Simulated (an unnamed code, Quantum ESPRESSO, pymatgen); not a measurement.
# Which functional reproduces the cell of CuRh2O4?

The experiment: a structure determination of CuRh2O4 (doi:10.1107/S0108270197000486, 1997; from the Crystallography Open Database) gives coordinates of symmetry I4_1/amd and, in the standard setting, a = 6.1756 Å, c = 7.9006 Å, at 295 K. No second independent entry passed a screen for date, conditions and known doubts. An edge of 6.177 Å at 300 K is reported in arxiv:1706.05881. The calculations give a static lattice, without the thermal and zero-point expansion that the measured cell holds, so a cell somewhat smaller than measured can be the better one. Measured, CuRh2O4 is antiferromagnetic below 23.54 K (arxiv:1706.05881), and the spin runs start from parallel moments. How near does each level of theory come, and at what cost?

Main program and level: unnamed code; plane-wave DFT, scalar-relativistic, without spin-orbit coupling; levels PBEsol, PBEsol+U and LDA, program as each step says.

### 1. The structure

The structure is tetragonal, space group I4_1/amd (No. 141). Conventional cell: a = 6.176 Å, b = 6.176 Å, c = 7.901 Å, α = 90.00°, β = 90.00°, γ = 90.00°. Nearest to Cu lie 4 O at 1.96 Å. Rh has 6 O at 2.05 Å nearest. Nearest to O lie 1 Cu at 1.96 Å and 3 Rh at 2.05 Å. Farther neighbours and most contacts between anions are not listed.

### 2. PBEsol, the base run

PBEsol is the base level; it sets the cell against which the other runs are read. The cutoff is 420 eV.

input.yaml reads:

```yaml
crystal:
  lattice:
    - [-3.0878, 3.0878, 3.9503]
    - [3.0878, -3.0878, 3.9503]
    - [3.0878, 3.0878, -3.9503]
  atoms:
    - { symbol: Cu, position: [0.0, 0.0, 0.0], spin: 0.6 }
    - { symbol: Cu, position: [0.75, 0.25, 0.5], spin: 0.6 }
    - { symbol: Rh, position: [0.875, 0.625, 0.25], spin: 0.6 }
    - { symbol: Rh, position: [0.375, 0.625, 0.25], spin: 0.6 }
    - { symbol: Rh, position: [0.375, 0.625, 0.75], spin: 0.6 }
    - { symbol: Rh, position: [0.375, 0.125, 0.75], spin: 0.6 }
    - { symbol: O, position: [0.5856, 0.3663, 0.2193] }
    - { symbol: O, position: [0.1163, 0.397, 0.2807] }
    - { symbol: O, position: [0.147, 0.3663, 0.7807] }
    - { symbol: O, position: [0.1163, 0.8356, 0.7193] }
    - { symbol: O, position: [0.1644, 0.8837, 0.2807] }
    - { symbol: O, position: [0.6337, 0.4144, 0.7807] }
    - { symbol: O, position: [0.603, 0.8837, 0.7193] }
    - { symbol: O, position: [0.6337, 0.853, 0.2193] }
magnetization:
  spin_polarized: true
kpoints:
  mp_grid: { grid: [6, 6, 6] }
scf:
  occupations: { method: fermi_dirac, width: 0.05 }
hamiltonian:
  xc: pbesol
  pseudopotentials: { kind: paw, paw: { folder: soft_1 }, xc_functional: pbe }
relax:
  f_tol: 0.01
  max_steps: 60
  cell: { stress_tol: 0.02 }
output:
  forces: true
  stress: true
```

Command:

```sh
$ dft run input.yaml --threads 4 --pin off --max-ram 8192MiB --backend cpu --events-out ev --progress --plain --runs-dir out
```

Numbers of over 12 decimals in the logs are rounded to 6 here.

Log:

```text
Engine: dft, aarch64-unknown-linux-gnu
Pseudopotentials: kind: paw
Pseudopotential: Cu, paw, valence charge 19, recommended cutoff 420 eV (normal), soft_1/Cu.paw
Pseudopotential: Rh, paw, valence charge 17, recommended cutoff 420 eV (normal), soft_1/Rh.paw
Pseudopotential: O, paw, valence charge 6, recommended cutoff 420 eV (normal), soft_1/O.paw
Functional definition: PBEsol
  exchange = pbesol_x
  correlation = pbesol_c
Crystal: 14 atoms, lattice volume = 150.657 Å³
Basis set: ecut = 420 eV, 2941 PW (Γ), exchange–correlation on 80×80×80 points (8 copies of the dense FFT grid, shifted against one another)
Bands: 95, of which v1, the nominal top of the filled ones, is band 77 counted from 1 (76 counted from 0)
Symmetry: 16 space group operations
Space group: I41/amd (ITA 141), of the structure as read, at distance tolerance 5.3e-5 Å
Magnetic group: BNS 141.551 (UNI 1211), of the structure as read, at distance tolerance 5.3e-5 Å
k-points: 30 of 216
Non-local potential: Cu, projectors of the file, l = 0: 3, l = 1: 2, l = 2: 3, l = 3: 1
Non-local potential: Rh, projectors of the file, l = 0: 3, l = 1: 2, l = 2: 2, l = 3: 1
Non-local potential: O, projectors of the file, l = 0: 2, l = 1: 2, l = 2: 1
PAW form: soft (Blöchl's): semilocal exchange-correlation on the pseudo side does not see the compensation charge
PAW frozen core: Cu, regenerated for the run's functional, and the local potential with it (the file was generated under x = pbe(κ = 0.804, μ = 0.219515), c = pbe(β = 0.066725))
PAW frozen core: Rh, regenerated for the run's functional, and the local potential with it (the file was generated under x = pbe(κ = 0.804, μ = 0.219515), c = pbe(β = 0.066725))
PAW frozen core: O, regenerated for the run's functional, and the local potential with it (the file was generated under x = pbe(κ = 0.804, μ = 0.219515), c = pbe(β = 0.066725))
PAW one-centre angular grid: Cu, 590 points (default); XC on 64 Gauss nodes
PAW one-centre angular grid: Rh, 590 points (default); XC on 64 Gauss nodes
PAW one-centre angular grid: O, 110 points (default); XC on 64 Gauss nodes
Initial density: superposition of atomic densities (chi_scale 0.1, normalization cell, long waves kept (reshape's long-wave potential 0.06 eV rms))
Starting moments: Σ|m| = 3.6 μB on 6 of 14 sites
Initial wavefunctions: pseudopotential atomic-orbital guess
Functional: x = pbesol(κ = 0.804, μ = 0.123457), c = pbesol(β = 0.046)
SCF iter   1: F=—  HF=-43009.566744 eV  |F-HF|=—  |Δ(HF+E_count)|=         —  Δρ=6.66e-2 (↑6.58e-2 ↓6.66e-2)  dr2=1.71e1  dr2_m=1.39e-1  M=1.990 μB ∫|m|=2.038 μB  β_m=0.30  ethr=3.10e-3  ⟨swp⟩=5.8  Hψ=18754  notcnv=0  defer=11
Mixer restart at iter 1: flushing history
preconditioner: auto → Kerker (q_TF=auto, 2.738 Å⁻¹)  [metal: Δε(μ)=0.010 eV  Ē_g=11.206 eV  σ=0.050 eV  W_gap=0.05  n_scr=58 (ndim 8)  ℏωp=31.1 eV  f_vac=0.007  D(μ)=9.89/eV (n_scr^D=104)]
spin=Collinear: Kerker preconditioning applied to the charge; magnetization (m = ρ↑ − ρ↓) channel mixes plain (no charge-response kernel on spin).
SCF iter   2: F=—  HF=-43008.116277 eV  |F-HF|=—  |Δ(HF+E_count)|=    1.45e0  Δρ=3.58e-2 (↑3.58e-2 ↓3.19e-2)  dr2=3.00e0  dr2_m=6.42e-2  M=1.912 μB ∫|m|=1.925 μB  β_m=0.35  ethr=3.10e-3  ⟨swp⟩=2.0  Hψ=11420  notcnv=0  defer=520
SCF iter   3: F=—  HF=-43008.310499 eV  |F-HF|=—  |Δ(HF+E_count)|=   1.94e-1  Δρ=2.24e-2 (↑2.24e-2 ↓2.07e-2)  dr2=1.14e0  dr2_m=4.90e-2  M=1.818 μB ∫|m|=1.827 μB  β_m=0.46  ethr=1.95e-3  ⟨swp⟩=2.0  Hψ=8328  notcnv=0  defer=520
SCF iter   4: F=—  HF=-43008.683296 eV  |F-HF|=—  |Δ(HF+E_count)|=   3.73e-1  Δρ=2.67e-2 (↑1.03e-2 ↓2.67e-2)  dr2=9.06e-1  dr2_m=1.31e-1  M=1.622 μB ∫|m|=1.640 μB  β_m=0.61  ethr=7.39e-4  ⟨swp⟩=2.0  Hψ=7573  notcnv=0  defer=520
SCF iter   5: F=—  HF=-43008.859496 eV  |F-HF|=—  |Δ(HF+E_count)|=   1.76e-1  Δρ=9.25e-3 (↑7.34e-3 ↓9.25e-3)  dr2=4.88e-1  dr2_m=1.51e-2  M=1.586 μB ∫|m|=1.594 μB  β_m=0.63  ethr=5.89e-4  ⟨swp⟩=2.0  Hψ=8109  notcnv=0  defer=520
SCF iter   6: F=—  HF=-43008.874739 eV  |F-HF|=—  |Δ(HF+E_count)|=   1.52e-2  Δρ=1.18e-2 (↑5.74e-3 ↓1.18e-2)  dr2=4.96e-1  dr2_m=1.93e-2  M=1.478 μB ∫|m|=1.494 μB  β_m=0.81  ethr=3.17e-4  ⟨swp⟩=1.5  Hψ=5927  notcnv=0  defer=520
SCF iter   7: F=—  HF=-43008.854809 eV  |F-HF|=—  |Δ(HF+E_count)|=         —  Δρ=7.47e-3 (↑3.85e-3 ↓7.47e-3)  dr2=1.82e-1  dr2_m=7.90e-3  M=1.339 μB ∫|m|=1.362 μB  β_m=0.81  ethr=3.17e-4  ⟨swp⟩=1.0  Hψ=5700  notcnv=0  defer=520
Mixer restart at iter 7: flushing history
SCF iter   8: F=—  HF=-43008.939217 eV  |F-HF|=—  |Δ(HF+E_count)|=   8.44e-2  Δρ=2.32e-2 (↑1.10e-2 ↓2.32e-2)  dr2=1.19e0  dr2_m=5.83e-2  M=1.298 μB ∫|m|=1.322 μB  β_m=0.43  ethr=1.18e-4  ⟨swp⟩=2.0  Hψ=10940  notcnv=0  defer=520  recentre
SCF iter   9: F=—  HF=-43008.850694 eV  |F-HF|=—  |Δ(HF+E_count)|=   8.85e-2  Δρ=5.81e-3 (↑2.97e-3 ↓5.81e-3)  dr2=1.08e-1  dr2_m=4.02e-3  M=1.316 μB ∫|m|=1.340 μB  β_m=0.40  ethr=1.18e-4  ⟨swp⟩=2.0  Hψ=11720  notcnv=0  defer=520
SCF iter  10: F=—  HF=-43008.842145 eV  |F-HF|=—  |Δ(HF+E_count)|=   8.55e-3  Δρ=6.35e-4 (↑5.84e-4 ↓6.35e-4)  dr2=1.85e-3  dr2_m=3.22e-4  M=1.302 μB ∫|m|=1.327 μB  β_m=0.70  ethr=7.03e-5  ⟨swp⟩=1.0  Hψ=5761  notcnv=0  defer=520
[...]
relax step  10: F+E_penalty+E_count = -43009.05969034 eV  Δ(F+E_penalty+E_count) = -9.382e-5 eV  max|allowed force component| = 3.937e-4 eV/Å  Δτ_max = 0.0057 Å  P = -0.002 GPa  Ω = 151.786 Å³  energy of the carried Pulay correction = -7.633e-4 eV  (10 SCF iters, dr2 threshold 1.10e-8 eV, accepted)
relax step  11: F+E_penalty+E_count = -43009.06121879 eV  Δ(F+E_penalty+E_count) = -1.528e-3 eV  max|allowed force component| = 3.575e-4 eV/Å  Δτ_max = 0.0000 Å  P = +0.007 GPa  Ω = 151.786 Å³  stress off target by 1.01e-1 GPa  SCF on the basis re-selected at this cell (its energy is not comparable with the rows above)  (14 SCF iters)
relax step  12: F+E_penalty+E_count = -43009.06138431 eV  Δ(F+E_penalty+E_count) = -1.655e-4 eV  max|allowed force component| = 4.479e-4 eV/Å  Δτ_max = 0.0054 Å  P = +0.001 GPa  Ω = 151.795 Å³  energy of the carried Pulay correction = -2.766e-5 eV  (9 SCF iters, dr2 threshold 2.54e-8 eV, accepted)
relax step  13: F+E_penalty+E_count = -43009.06142818 eV  Δ(F+E_penalty+E_count) = -4.388e-5 eV  max|allowed force component| = 4.488e-4 eV/Å  Δτ_max = 0.0000 Å  P = +0.001 GPa  Ω = 151.795 Å³  stress off target by 2.23e-2 GPa  SCF on the basis re-selected at this cell (its energy is not comparable with the rows above)  (15 SCF iters)
relax step  14: F+E_penalty+E_count = -43009.06143876 eV  Δ(F+E_penalty+E_count) = -1.058e-5 eV  max|allowed force component| = 6.763e-5 eV/Å  Δτ_max = 0.0017 Å  P = -0.000 GPa  Ω = 151.796 Å³  energy of the carried Pulay correction = -5.052e-6 eV  (7 SCF iters, dr2 threshold 1.24e-9 eV, accepted)
relax step  15: F+E_penalty+E_count = -43009.06126212 eV  Δ(F+E_penalty+E_count) = +1.766e-4 eV  max|allowed force component| = 3.393e-5 eV/Å  Δτ_max = 0.0000 Å  P = -0.000 GPa  Ω = 151.796 Å³  stress off target by 6.93e-3 GPa  SCF on the basis re-selected at this cell (its energy is not comparable with the rows above)  (12 SCF iters)
basis re-selected at this cell: Δ(F+E_penalty+E_count) = +1.766e-4 eV, ΔP = +0.000 GPa vs the last step (what re-selecting the basis moved, of the pressure what is left beyond the Pulay correction that the steps carried, after the strain that the cell walked since its last selection, with what the two solves' SCF thresholds leave and, on support functions, any second-order correction that the steps lacked; it is no m [...]
SCF converged after 12 iterations
Magnetization: 1.1000 μB (77.5500 up, 76.4500 down)
Absolute magnetization: 1.1178 μB (∫|ρ↑−ρ↓|, with the PAW one-centre terms)
Spin contamination: 0.0016 ħ² per cell (⟨S²⟩ above its minimum at these occupations)
Per-site moments (μB) at R_I (Å): [(0.159273, 0.822994), (0.159273, 0.822994), (0.095301, 0.836491), (0.095301, 0.836491), (0.095301, 0.836491), (0.095301, 0.836491), (0.035657, 0.822994), (0.035657, 0.822994), (0.035657, 0.822994), (0.035657, 0.822994), (0.035657, 0.822994), (0.035657, 0.822994), (0.035657, 0.822994), (0.035657, 0.822994)]
Free energy (F): -43009.061262 eV
Harris-Foulkes:  -43009.061262 eV  (|F-HF|=2.18e-11)
Internal energy: -43008.929981 eV  (E = F + TS)
E sigma→0 (E₀):  -43008.995622 eV
Entropy (-TS):   -0.131281 eV (-9.377 meV/atom)
Fermi energy:    12.915891 eV
--- Per-component energies (eV) ---
  E_band       = -1655.634789
  E_kinetic    = 3993.957038
  E_local      = -20801.390835  (includes V_loc(G=0)·N_el)
  E_nonlocal   = 3424.862386
  E_hartree    = 8300.837705
  E_xc         = -1492.398817
  E_vxc        = -1897.451190  (∫ρ·V_xc dr)
  E_paw        = -18971.232942  (= ΣΔE_a)
  E_vpaw       = -2977.295745  (= ΣTr[D̂ρ^β])
  E_aug_tail   = 0.008215  (compensation charges beyond the density's cutoff)
  E_ewald      = -17465.372242
  E_core_change = 1.799511  (= ΣΔE_core)
  E_smearing   = -0.131281  (= −TS)
  E_closure    = 0.000000  (closes the sum)
  Σ components = -43009.061262   (vs F -43009.061262, Δ=0.00e0)
--- Forces (eV/Å), atoms counted from 1 ---
  atom   1  Cu     0.00000000     0.00000000     0.00000000
  atom   2  Cu    -0.00000000     0.00000000     0.00000000
  atom   3  Rh     0.00000000     0.00000000    -0.00000000
  atom   4  Rh     0.00000000    -0.00000000     0.00000000
  atom   5  Rh     0.00000000     0.00000000    -0.00000000
  atom   6  Rh     0.00000000     0.00000000    -0.00000000
  atom   7  O     -0.00000000    -0.00003393    -0.00003190
  atom   8  O      0.00003393     0.00000000    -0.00003190
  atom   9  O      0.00000000     0.00003393    -0.00003190
  atom  10  O     -0.00003393    -0.00000000    -0.00003190
  atom  11  O      0.00000000     0.00003393     0.00003190
  atom  12  O      0.00003393     0.00000000     0.00003190
  atom  13  O     -0.00000000    -0.00003393     0.00003190
  atom  14  O     -0.00003393    -0.00000000     0.00003190
  max |Σ_I F_I| component: 7.37e-18 eV/Å
--- Stress (GPa, compression-positive) ---
       -0.003685      -0.000000       0.000000
       -0.000000      -0.003685       0.000000
        0.000000      -0.000000       0.006931
  P = ⅓ Tr σ = -0.0001 GPa (-0.001 kbar)
--- Relaxed structure (11 steps of the walk, 11 accepted, 4 SCFs on fresh bases) ---
  F+E_penalty+E_count = -43009.06126212 eV   max|allowed force component| = 3.393e-5 eV/Å   (the final SCF, on the basis selected at the relaxed cell)
  cell:  # Å, volume = 151.7965 Å³
    - [-2.994151, 2.994151, 4.233058]
    - [2.994151, -2.994151, 4.233058]
    - [2.994151, 2.994151, -4.233058]
  atoms:
    - { symbol: Cu, position: [0, 0, 0] }
    - { symbol: Cu, position: [0.750000, 0.250000, 0.500000] }
    - { symbol: Rh, position: [0.875, 0.625, 0.25] }
    - { symbol: Rh, position: [0.375, 0.625, 0.25] }
    - { symbol: Rh, position: [0.375000, 0.625, 0.75] }
    - { symbol: Rh, position: [0.375000, 0.125, 0.750000] }
    - { symbol: O, position: [0.613876, 0.385985, 0.227891] }
    - { symbol: O, position: [0.135985, 0.408093, 0.272109] }
    - { symbol: O, position: [0.158093, 0.385985, 0.772109] }
    - { symbol: O, position: [0.135985, 0.863876, 0.727891] }
    - { symbol: O, position: [0.136124, 0.864015, 0.272109] }
    - { symbol: O, position: [0.614015, 0.386124, 0.772109] }
    - { symbol: O, position: [0.591907, 0.864015, 0.727891] }
    - { symbol: O, position: [0.614015, 0.841907, 0.227891] }
```

Run time: 5.3 min. Hardware: 4 threads of Arm Neoverse V1, shared host; peak memory 1.1 GiB; 21 min of CPU time.

The PAW files were generated with PBE; the program regenerates their frozen core and local potential for this functional.

The steps of the relaxation:

| step | energy less that of the first step (eV) | largest force component (eV/Å) | pressure (GPa) | volume (Å³) |
| --- | --- | --- | --- | --- |
| 1 | 0.0000 | 0.5449 | -3.74 | 150.66 |
| 2 | -0.1167 | 0.2573 | -0.41 | 149.45 |
| 3 | -0.1783 | 0.1052 | 0.49 | 150.80 |
| 4 | -0.1913 | 0.0426 | -0.14 | 151.34 |
| 5 | -0.1958 | 0.0034 | -0.07 | 151.58 |
| 6 | -0.1961 | 0.0012 | -0.02 | 151.54 |
| 7 | -0.1961 | 0.0001 | 0.00 | 151.53 |
| 8* | -0.2127 | 0.0016 | 0.16 | 151.53 |
| 9 | -0.2167 | 0.0027 | 0.02 | 151.76 |
| 10 | -0.2168 | 0.0004 | 0.00 | 151.79 |
| 11* | -0.2184 | 0.0004 | 0.01 | 151.79 |
| 12 | -0.2185 | 0.0004 | 0.00 | 151.80 |
| 13* | -0.2186 | 0.0004 | 0.00 | 151.80 |
| 14 | -0.2186 | 0.0001 | 0.00 | 151.80 |
| 15* | -0.2184 | 0.0000 | 0.00 | 151.80 |

Relaxation steps marked * repeat the geometry before them on a plane-wave basis chosen anew for their cell, so energy and pressure can jump there.

The run keeps the 16 symmetry operations that it works with, so distortions that break them were not tested.

```
     cell as run  before   after  change
           a (Å)   5.888   5.987  +1.7 %
           b (Å)   5.888   5.987  +1.7 %
           c (Å)   5.888   5.987  +1.7 %
           α (°)  116.75  119.99  +2.8 %
           β (°)  116.75  119.99  +2.8 %
           γ (°)   95.73   90.02  -6.0 %
volume (Å³/atom)   10.76   10.84  +0.8 %
```

The atoms that moved most (Å, as changes of fractional coordinates times the final cell):

```
atom      dx      dy      dz  length
  O9   0.000  -0.051   0.167   0.174
 O13   0.000   0.051  -0.167   0.174
  O7   0.000   0.051   0.167   0.174
 O10   0.051   0.000   0.167   0.174
  O8  -0.051   0.000   0.167   0.174
 O12  -0.051   0.000  -0.167   0.174
 O11   0.000  -0.051  -0.167   0.174
 O14   0.051   0.000  -0.167   0.174
```

The relaxed structure:

```xyz
14
Lattice="-2.9942 2.9942 4.2331 2.9942 -2.9942 4.2331 2.9942 2.9942 -4.2331" Properties=species:S:1:pos:R:3 pbc="T T T"
Cu    0.0000    0.0000    0.0000
Cu    0.0000    2.9942    2.1165
Rh    0.0000    1.4971    5.2913
Rh    1.4971    0.0000    3.1748
Rh    2.9942    1.4971    1.0583
Rh    1.4971    2.9942   -1.0583
O     0.0000    1.3647    3.2678
O     1.6295    0.0000    1.1513
O     2.9942    1.6295   -0.9653
O     4.3588    0.0000    1.1513
O     2.9942   -1.3647    3.0818
O     1.6295    2.9942    0.9653
O     2.9942    1.3647    3.0818
O     1.3647    0.0000    5.1983
```

Conventional cell: a = 5.9883 Å (-3.03 %), c = 8.4661 Å (+7.16 %); volume 10.843 Å³ an atom; total moment 1.10 μB a primitive cell.

Within 0.03 Å the relaxed structure has a higher symmetry than the start, so the distortion of the measured structure is lost, and the errors compare two structures.

PBEsol: volume error +0.8 %. Part of it may come from the ferromagnetic order that the start imposes.

(Part 1 of 2 ends here.)

[Logs are printed without paths, hosts, clocks, repeated set-up lines and the standing remarks that a program may print on its own settings, such as how far it seeks lower states.]

[Hosts, paths, dates, database ids (printed as entryN), source tags and the programs' standing remarks are cut or masked in the printed files.]

[Quantum ESPRESSO's closing line is left out.]

[This study's Quantum ESPRESSO runs used version 7.5.]
